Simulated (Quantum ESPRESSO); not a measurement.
**How KZnF3 (Pm-3m) screens a charge (Quantum ESPRESSO)**

Aim: the relaxed cell of KZnF3 (Pm-3m) and its electronic and static dielectric tensors, which screen a charged defect from its periodic copies.

Main program and level: Quantum ESPRESSO 7.5; Quantum ESPRESSO plane-wave DFT, PBEsol, GBRV 1.5 PBEsol potentials.

### 1. The starting structure

It takes space group Pm-3m (No. 221, cubic). The conventional cell has a = 4.047 Å, b = 4.047 Å, c = 4.047 Å, α = 90.00°, β = 90.00°, γ = 90.00°. Nearest to K lie 12 F at 2.86 Å. Nearest to Zn lie 6 F at 2.02 Å. Nearest to F lie 2 Zn at 2.02 Å and 4 K at 2.86 Å. Farther neighbours and most contacts between anions are not listed.

### 2. Relaxing cell and atoms

Linear response needs a structure at rest, so cell and atoms are relaxed first, and a last SCF run takes the basis of the final cell.

The input, pw.in:

```
&CONTROL
  calculation = 'vc-relax'
  prefix = 'pwscf'
  outdir = './tmp'
  pseudo_dir = './pseudo'
  tprnfor = .true.
  tstress = .true.
  disk_io = 'low'
  nstep = 70
  forc_conv_thr = 0.00019
  etot_conv_thr = 0.0001
/
&SYSTEM
  ibrav = 0
  nat = 5
  ntyp = 3
  ecutwfc = 40
  ecutrho = 324
  nbnd = 29
  occupations = 'fixed'
/
&ELECTRONS
  conv_thr = 5d-09
  electron_maxstep = 100
  mixing_beta = 0.5
/
&IONS
  ion_dynamics = 'bfgs'
/
&CELL
  press_conv_thr = 0.3
/
ATOMIC_SPECIES
K     39.0983 k_pbesol_v1.4.uspp.F.UPF
Zn    65.3800 zn_pbesol_v1.uspp.F.UPF
F     18.9984 f_pbesol_v1.4.uspp.F.UPF
CELL_PARAMETERS angstrom
   4.0474168000    0.0000000000    0.0000000000
   0.0000000000    4.0474168000    0.0000000000
   0.0000000000    0.0000000000    4.0474168000
ATOMIC_POSITIONS crystal
K      0.0000000000    0.0000000000    0.0000000000
Zn     0.5000000000    0.5000000000    0.5000000000
F      0.0000000000    0.5000000000    0.5000000000
F      0.5000000000    0.0000000000    0.5000000000
F      0.5000000000    0.5000000000    0.0000000000
K_POINTS automatic
7 7 7 0 0 0
```

Command:

```bash
$ OMP_NUM_THREADS=1 mpirun -n 4 pw.x -nk 4 -in pw.in > pw.out
```

The log of the run:

```text
[shortened: banners, details of potentials and solvers, and blank lines are left out]
     Message from routine setup:
     using ibrav=0 with symmetry is DISCOURAGED, use correct ibrav instead
     K-points division:     npool     =       4
     G-vector sticks info
     bravais-lattice index     =            0
     lattice parameter (alat)  =       7.6485  a.u.
     unit-cell volume          =     447.4355 (a.u.)^3
     number of atoms/cell      =            5
     number of atomic types    =            3
     number of electrons       =        50.00
     number of Kohn-Sham states=           29
     kinetic-energy cutoff     =      40.0000  Ry
     charge density cutoff     =     324.0000  Ry
     scf convergence threshold =      5.0E-09
     mixing beta               =       0.5000
     number of iterations used =            8  plain     mixing
     energy convergence thresh.=      1.0E-04
     force convergence thresh. =      1.9E-04
     press convergence thresh. =      3.0E-01
     Exchange-correlation= SLA  PW   PSX  PSC
                           (   1   4  10   8   0   0   0)
     nstep                     =           70
     crystal axes: (cart. coord. in units of alat)
               a(1) = (   1.000000   0.000000   0.000000 )
               a(2) = (   0.000000   1.000000   0.000000 )
               a(3) = (   0.000000   0.000000   1.000000 )
     PseudoPot. # 1 for K  read from file:
     k_pbesol_v1.4.uspp.F.UPF
     Pseudo is Ultrasoft + core correction, Zval =  9.0
[...]
PseudoPot. # 2 for Zn read from file:
     zn_pbesol_v1.uspp.F.UPF
     Pseudo is Ultrasoft, Zval = 20.0
[...]
PseudoPot. # 3 for F  read from file:
     f_pbesol_v1.4.uspp.F.UPF
     Pseudo is Ultrasoft, Zval =  7.0
     atomic species   valence    mass     pseudopotential
     K                 9.00    39.09830     K ( 1.00)
     Zn               20.00    65.38000     Zn( 1.00)
     F                 7.00    18.99840     F ( 1.00)
     48 Sym. Ops., with inversion, found
     site n.     atom                  positions (alat units)
         1        K      tau(   1) = (   0.0000000   0.0000000   0.0000000  )
         2        Zn     tau(   2) = (   0.5000000   0.5000000   0.5000000  )
[...]
number of k points=    20
                       cart. coord. in units 2pi/alat
        k(    1) = (   0.0000000   0.0000000   0.0000000), wk =   0.0058309
        k(    2) = (   0.0000000   0.0000000   0.1428571), wk =   0.0349854
[...]
Dense  grid:    43867 G-vectors     FFT dimensions: (  45,  45,  45)
     Smooth grid:    15419 G-vectors     FFT dimensions: (  32,  32,  32)
     starting charge      49.4962, renormalised to      50.0000
     Self-consistent Calculation
     iteration #  1     ecut=    40.00 Ry     beta= 0.50
     total energy              =    -663.86319514 Ry
     estimated scf accuracy    <       0.70939735 Ry
     iteration #  2     ecut=    40.00 Ry     beta= 0.50
[...]
total energy              =    -664.16347638 Ry
     estimated scf accuracy    <          7.9E-09 Ry
     iteration # 10     ecut=    40.00 Ry     beta= 0.50
[...]
k = 0.0000 0.0000 0.0000 (  1935 PWs)   bands (ev):
  -117.3117 -71.6879 -71.6879 -71.6879 -22.1557 -16.7686 -16.1206 -16.1206
    -5.7071  -5.7071  -5.7071   0.5413   0.5413   0.5413   1.2363   1.2363
[...]
k = 0.0000 0.0000 0.1429 (  1895 PWs)   bands (ev):
  -117.3117 -71.6879 -71.6879 -71.6879 -22.1512 -16.7439 -16.1437 -16.1192
    -5.7053  -5.6972  -5.6972   0.1314   0.5507   0.5507   1.1679   1.1679
[...]
[... the bands of further k-points are left out ...]
     highest occupied, lowest unoccupied level (ev):     4.5933    8.4154
!    total energy              =    -664.16347638 Ry
     estimated scf accuracy    <          2.1E-09 Ry
[...]
new unit-cell volume =    446.28188 a.u.^3 (    66.13215 Ang^3 )
[...]
CELL_PARAMETERS (angstrom)
   4.043935473   0.000000000   0.000000000
   0.000000000   4.043935473   0.000000000
[...]
ATOMIC_POSITIONS (crystal)
K                0.0000000000        0.0000000000        0.0000000000
Zn               0.5000000000        0.5000000000        0.5000000000
[...]
Self-consistent Calculation
[...]
k = 0.0000 0.0000 0.0000 (  1935 PWs)   bands (ev):
[...]
k = 0.0000 0.0000 0.1430 (  1895 PWs)   bands (ev):
[...]
[... the bands of further k-points are left out ...]
     highest occupied, lowest unoccupied level (ev):     4.6550    8.4880
!    total energy              =    -664.16350961 Ry
[...]
convergence has been achieved in   6 iterations
     Forces acting on atoms (cartesian axes, Ry/au):
[...]
Total force =     0.000000     Total SCF correction =     0.000000
          total   stress  (Ry/bohr**3)                   (kbar)     P=       -1.06
[...]
number of scf cycles    =   3
     number of bfgs steps    =   2
     enthalpy           old  =    -664.1635029229 Ry
     enthalpy           new  =    -664.1635096098 Ry
     CASE: enthalpy          _new < enthalpy          _old
     new trust radius        =       0.0028744511 bohr
[...]
new unit-cell volume =    444.76516 a.u.^3 (    65.90740 Ang^3 )
[...]
CELL_PARAMETERS (angstrom)
[...]
ATOMIC_POSITIONS (crystal)
[...]
Self-consistent Calculation
[...]
k = 0.0000 0.0000 0.0000 (  1935 PWs)   bands (ev):
[...]
k = 0.0000 0.0000 0.1431 (  1895 PWs)   bands (ev):
[...]
[... the bands of further k-points are left out ...]
     highest occupied, lowest unoccupied level (ev):     4.6734    8.5096
!    total energy              =    -664.16351131 Ry
[...]
convergence has been achieved in   6 iterations
     Forces acting on atoms (cartesian axes, Ry/au):
[...]
Total force =     0.000000     Total SCF correction =     0.000000
          total   stress  (Ry/bohr**3)                   (kbar)     P=        0.08
[...]
bfgs converged in   5 scf cycles and   4 bfgs steps
[...]
End of BFGS Geometry Optimization
     Final enthalpy           =    -664.1635113115 Ry
[...]
new unit-cell volume =    445.15447 a.u.^3 (    65.96509 Ang^3 )
[...]
CELL_PARAMETERS (angstrom)
[...]
ATOMIC_POSITIONS (crystal)
[...]
Self-consistent Calculation
[...]
c_bands:  1 eigenvalues not converged
     c_bands:  1 eigenvalues not converged
     c_bands:  1 eigenvalues not converged
     c_bands:  1 eigenvalues not converged
[...]
End of self-consistent calculation
          k = 0.0000 0.0000 0.0000 (  1935 PWs)   bands (ev):
  -117.2372 -71.6138 -71.6138 -71.6138 -22.0926 -16.7307 -16.0756 -16.0756
    -5.6452  -5.6452  -5.6452   0.5803   0.5803   0.5803   1.3073   1.3073
[...]
k = 0.0000 0.0000 0.1431 (  1895 PWs)   bands (ev):
  -117.2371 -71.6138 -71.6138 -71.6138 -22.0880 -16.7058 -16.0990 -16.0742
    -5.6431  -5.6351  -5.6351   0.1747   0.5901   0.5901   1.2358   1.2358
[...]
[... the bands of further k-points are left out ...]
     highest occupied, lowest unoccupied level (ev):     4.6734    8.5096
!    total energy              =    -664.16339177 Ry
[...]
The total energy is the sum of the following terms:
     one-electron contribution =    -549.68515946 Ry
     hartree contribution      =     297.11333048 Ry
     xc contribution           =     -78.59952518 Ry
     ewald contribution        =    -332.99203761 Ry
     convergence has been achieved in  11 iterations
     Forces acting on atoms (cartesian axes, Ry/au):
     atom    1 type  1   force =     0.00000000    0.00000000    0.00000000
     atom    2 type  2   force =     0.00000000    0.00000000    0.00000000
[...]
Total force =     0.000000     Total SCF correction =     0.000000
          total   stress  (Ry/bohr**3)                   (kbar)     P=       -0.33
  -0.00000221   0.00000000   0.00000000           -0.33        0.00        0.00
   0.00000000  -0.00000221   0.00000000            0.00       -0.33        0.00
[...]
JOB DONE.
```

Wall time 30 s (4 MPI ranks of Arm Neoverse V1, shared host); peak memory 0.43 GiB; 2 min of CPU time.

The volume goes from 66.30 to 65.97 Å³, a change of -0.5 %.

### 3. Response to a field and to displacements

After an SCF run on the relaxed cell, ph.x solves the response to a uniform field (electronic tensor, Born charges) and to each displacement at the zone centre; dynmat.x imposes the sum rule and adds the polar modes' share, which gives the static tensor.

The input, pw.in:

```
&CONTROL
  calculation = 'scf'
  prefix = 'pwscf'
  outdir = './tmp'
  pseudo_dir = './pseudo'
  tprnfor = .true.
  disk_io = 'low'
/
&SYSTEM
  ibrav = 0
  nat = 5
  ntyp = 3
  ecutwfc = 40
  ecutrho = 324
  nbnd = 29
  occupations = 'fixed'
/
&ELECTRONS
  conv_thr = 5d-09
  electron_maxstep = 100
  mixing_beta = 0.5
/
ATOMIC_SPECIES
K     39.0983 k_pbesol_v1.4.uspp.F.UPF
Zn    65.3800 zn_pbesol_v1.uspp.F.UPF
F     18.9984 f_pbesol_v1.4.uspp.F.UPF
CELL_PARAMETERS angstrom
   4.0405272995    0.0000000000    0.0000000000
   0.0000000000    4.0405272995    0.0000000000
   0.0000000000    0.0000000000    4.0405272995
ATOMIC_POSITIONS crystal
K      0.0000000000    0.0000000000    0.0000000000
Zn     0.5000000000    0.5000000000    0.5000000000
F      0.0000000000    0.5000000000    0.5000000000
F      0.5000000000    0.0000000000    0.5000000000
F      0.5000000000    0.5000000000    0.0000000000
K_POINTS automatic
6 6 6 0 0 0
```

The input, ph.in:

```
dielectric tensors
&INPUTPH
  prefix = 'pwscf'
  outdir = './tmp'
  tr2_ph = 1d-15
  epsil = .true.
  trans = .true.
  fildyn = 'dyn'
  alpha_mix(1) = 0.5
/
0.0 0.0 0.0
```

The input, dynmat.in:

```
&INPUT
  fildyn = 'dyn'
  asr = 'crystal'
  lperm = .true.
/
```

Command:

```bash
$ OMP_NUM_THREADS=1 mpirun -n 4 pw.x -nk 4 -in pw.in > pw.out
$ OMP_NUM_THREADS=1 mpirun -n 4 ph.x -nk 4 -in ph.in > ph.out
$ OMP_NUM_THREADS=1 dynmat.x -in dynmat.in > dynmat.out
```

The log of the run:

```text
[shortened: banners, details of potentials and solvers, and blank lines are left out]
[banner, memory and clock lines left out]
     ./tmp/pwscf.save/
     IMPORTANT: XC functional enforced from input :
     Exchange-correlation= PBESOL
                           (   1   4  10   8   0   0   0)
     Any further DFT definition will be discarded
     Please, verify this is what you really want
     G-vector sticks info
     Number and degeneracy of irreps per q-point
       N         xq(1)         xq(2)         xq(3)   N irreps
       1   0.000000000   0.000000000   0.000000000       5
        3   3   3   3   3
     Calculation of q =    0.0000000   0.0000000   0.0000000
     dielectric tensors
     bravais-lattice index     =            0
     lattice parameter (alat)  =       7.6355  a.u.
     unit-cell volume          =     445.1545 (a.u.)^3
     number of atoms/cell      =            5
     number of atomic types    =            3
     kinetic-energy cut-off    =      40.0000  Ry
     charge density cut-off    =     324.0000  Ry
     convergence threshold     =      1.0E-15
     beta                      =       0.5000
     number of iterations used =            4
     Exchange-correlation= PBESOL
                           (   1   4  10   8   0   0   0)
     crystal axes: (cart. coord. in units of alat)
               a(1) = (  1.0000  0.0000  0.0000 )
               a(2) = (  0.0000  1.0000  0.0000 )
               a(3) = (  0.0000  0.0000  1.0000 )
     Atoms inside the unit cell:
     site n.  atom      mass           positions (alat units)
        1  K      39.0983   tau(    1) = (    0.00000    0.00000    0.00000  )
        2  Zn     65.3800   tau(    2) = (    0.50000    0.50000    0.50000  )
        3  F      18.9984   tau(    3) = (    0.00000    0.50000    0.50000  )
        4  F      18.9984   tau(    4) = (    0.50000    0.00000    0.50000  )
        5  F      18.9984   tau(    5) = (    0.50000    0.50000    0.00000  )
     Computing dynamical matrix for
                    q = (   0.0000000   0.0000000   0.0000000 )
     49 Sym.Ops. (with q -> -q+G )
     G cutoff =  478.4748  (  43819 G-vectors)     FFT grid: ( 45, 45, 45)
     G cutoff =  236.2839  (  15275 G-vectors)  smooth grid: ( 32, 32, 32)
     number of k points=    20
                       cart. coord. in units 2pi/alat
        k(    1) = (   0.0000000   0.0000000   0.0000000), wk =   0.0092593
[... left out ...]
     PseudoPot. # 1 for K  read from file:
     k_pbesol_v1.4.uspp.F.UPF
     Pseudo is Ultrasoft + core correction, Zval =  9.0
[...]
PseudoPot. # 2 for Zn read from file:
     zn_pbesol_v1.uspp.F.UPF
     Pseudo is Ultrasoft, Zval = 20.0
[...]
PseudoPot. # 3 for F  read from file:
     f_pbesol_v1.4.uspp.F.UPF
     Pseudo is Ultrasoft, Zval =  7.0
     Mode symmetry, O_h (m-3m)  point group:
     Electric field:
     Dielectric constant
     Born effective charges as d Force / d E
     Atomic displacements:
     There are    5 irreducible representations
     Representation     1      3 modes -  To be done
     Representation     2      3 modes -  To be done
     Representation     3      3 modes -  To be done
[... left out ...]
           atom    3  F     Mean Z*:       -1.16196
      Ex  (       -1.69869        0.00000        0.00000 )
      Ey  (        0.00000       -0.89359        0.00000 )
      Ez  (        0.00000        0.00000       -0.89359 )
           atom    4  F     Mean Z*:       -1.16196
      Ex  (       -0.89359        0.00000        0.00000 )
      Ey  (        0.00000       -1.69869        0.00000 )
      Ez  (        0.00000        0.00000       -0.89359 )
           atom    5  F     Mean Z*:       -1.16196
      Ex  (       -0.89359        0.00000        0.00000 )
      Ey  (        0.00000       -0.89359        0.00000 )
      Ez  (        0.00000        0.00000       -1.69869 )
          Effective charges Sum: Mean:       -0.00034
             -0.00034        0.00000        0.00000
[... left out ...]
          Effective charges (d Force / dE) in cartesian axis with asr applied:
           atom    1  K     Mean Z*:        1.18693
      E*x (        1.18693        0.00000        0.00000 )
      E*y (        0.00000        1.18693        0.00000 )
      E*z (        0.00000        0.00000        1.18693 )
           atom    2  Zn    Mean Z*:        2.29873
      E*x (        2.29873        0.00000        0.00000 )
      E*y (        0.00000        2.29873        0.00000 )
      E*z (        0.00000        0.00000        2.29873 )
           atom    3  F     Mean Z*:       -1.16189
      E*x (       -1.69862        0.00000        0.00000 )
      E*y (        0.00000       -0.89352        0.00000 )
      E*z (        0.00000        0.00000       -0.89352 )
           atom    4  F     Mean Z*:       -1.16189
      E*x (       -0.89352        0.00000        0.00000 )
      E*y (        0.00000       -1.69862        0.00000 )
      E*z (        0.00000        0.00000       -0.89352 )
           atom    5  F     Mean Z*:       -1.16189
      E*x (       -0.89352        0.00000        0.00000 )
      E*y (        0.00000       -0.89352        0.00000 )
      E*z (        0.00000        0.00000       -1.69862 )
     Representation #   1 modes #   1   2   3
     Self-consistent Calculation
[... left out ...]
     Self-consistent Calculation
[... left out ...]
          Dielectric constant in cartesian axis
          (       2.410788602       0.000000000       0.000000000 )
          (       0.000000000       2.410788602       0.000000000 )
          (       0.000000000       0.000000000       2.410788602 )
[... left out ...]
     freq (    1) =      -0.828737 [THz] =     -27.643677 [cm-1]
     freq (    2) =      -0.828737 [THz] =     -27.643677 [cm-1]
     freq (    3) =      -0.828737 [THz] =     -27.643677 [cm-1]
     freq (    4) =       3.626602 [THz] =     120.970435 [cm-1]
     freq (    5) =       3.626602 [THz] =     120.970435 [cm-1]
     freq (    6) =       3.626602 [THz] =     120.970435 [cm-1]
     freq (    7) =       4.318358 [THz] =     144.044932 [cm-1]
     freq (    8) =       4.318358 [THz] =     144.044932 [cm-1]
     freq (    9) =       4.318358 [THz] =     144.044932 [cm-1]
     freq (   10) =       5.374429 [THz] =     179.271666 [cm-1]
     freq (   11) =       5.374429 [THz] =     179.271666 [cm-1]
     freq (   12) =       5.374429 [THz] =     179.271666 [cm-1]
     freq (   13) =      12.854747 [THz] =     428.788192 [cm-1]
     freq (   14) =      12.854747 [THz] =     428.788192 [cm-1]
     freq (   15) =      12.854747 [THz] =     428.788192 [cm-1]
[... left out ...]
     freq (   1-   3) =        -27.6  [cm-1]   --> T_1u G_15  G_4- I
     freq (   4-   6) =        121.0  [cm-1]   --> T_1u G_15  G_4- I
     freq (   7-   9) =        144.0  [cm-1]   --> T_2u G_25  G_5-
     freq (  10-  12) =        179.3  [cm-1]   --> T_1u G_15  G_4- I
     freq (  13-  15) =        428.8  [cm-1]   --> T_1u G_15  G_4- I
```

Elapsed: 4.9 min, on 4 MPI ranks; peak memory 0.48 GiB.

dynmat.x ends with

```
# mode   [cm-1]    [THz]      IR
    1     -0.00   -0.0000    0.0000
    2      0.00    0.0000    0.0000
    3      0.00    0.0000    0.0000
    4    121.27    3.6355    1.3466
    5    121.27    3.6355    1.3466
    6    121.27    3.6355    1.3466
    7    144.04    4.3184    0.0000
    8    144.04    4.3184    0.0000
    9    144.04    4.3184    0.0000
   10    177.93    5.3341    3.4752
   11    177.93    5.3341    3.4752
   12    177.93    5.3341    3.4752
   13    428.87   12.8573    3.3171
   14    428.87   12.8573    3.3171
   15    428.87   12.8573    3.3171

Electronic dielectric permittivity tensor (relative, adimensional)
         2.410789    0.000000    0.000000
         0.000000    2.410789    0.000000
         0.000000    0.000000    2.410789

 ... with zone-center polar mode contributions
         9.503844   -0.000000   -0.000000
        -0.000000    9.503844   -0.000000
        -0.000000   -0.000000    9.503844
```

Electronic dielectric tensor:

```
2.41 0.00 0.00
0.00 2.41 0.00
0.00 0.00 2.41
```

Static dielectric tensor:

```
9.50 0.00 0.00
0.00 9.50 0.00
0.00 0.00 9.50
```

Optical modes at the zone centre without the long-range field (cm⁻¹): 121, 121, 121, 144, 144, 144, 178, 178, 178, 429, 429, 429.

### 4. Results

```
electronic dielectric constant, mean              : 2.41
static dielectric constant, mean                  : 9.50
lowest optical mode                               : 121 cm⁻¹
highest optical mode without the long-range field : 429 cm⁻¹
```

What this shows: The electrons alone screen by 2.41 on average and the ions raise this to 9.50, so the ions give 75 % of the static constant. All optical modes are real, so the cell is stable against zone-centre distortions; other wavevectors weren't tested. Before the sum rule the lowest modes stood at -28 cm⁻¹, a measure of the numerical error of soft modes. A semilocal functional tends to give too large an electronic constant, the mesh wasn't converged for it, and all is harmonic and at 0 K.

[Logs are printed without paths, hosts, clocks, repeated set-up lines and the standing remarks that a program may print on its own settings, such as how far it seeks lower states.]

[Hosts, paths, dates, database ids (printed as entryN), source tags and the programs' standing remarks are cut or masked in the printed files.]
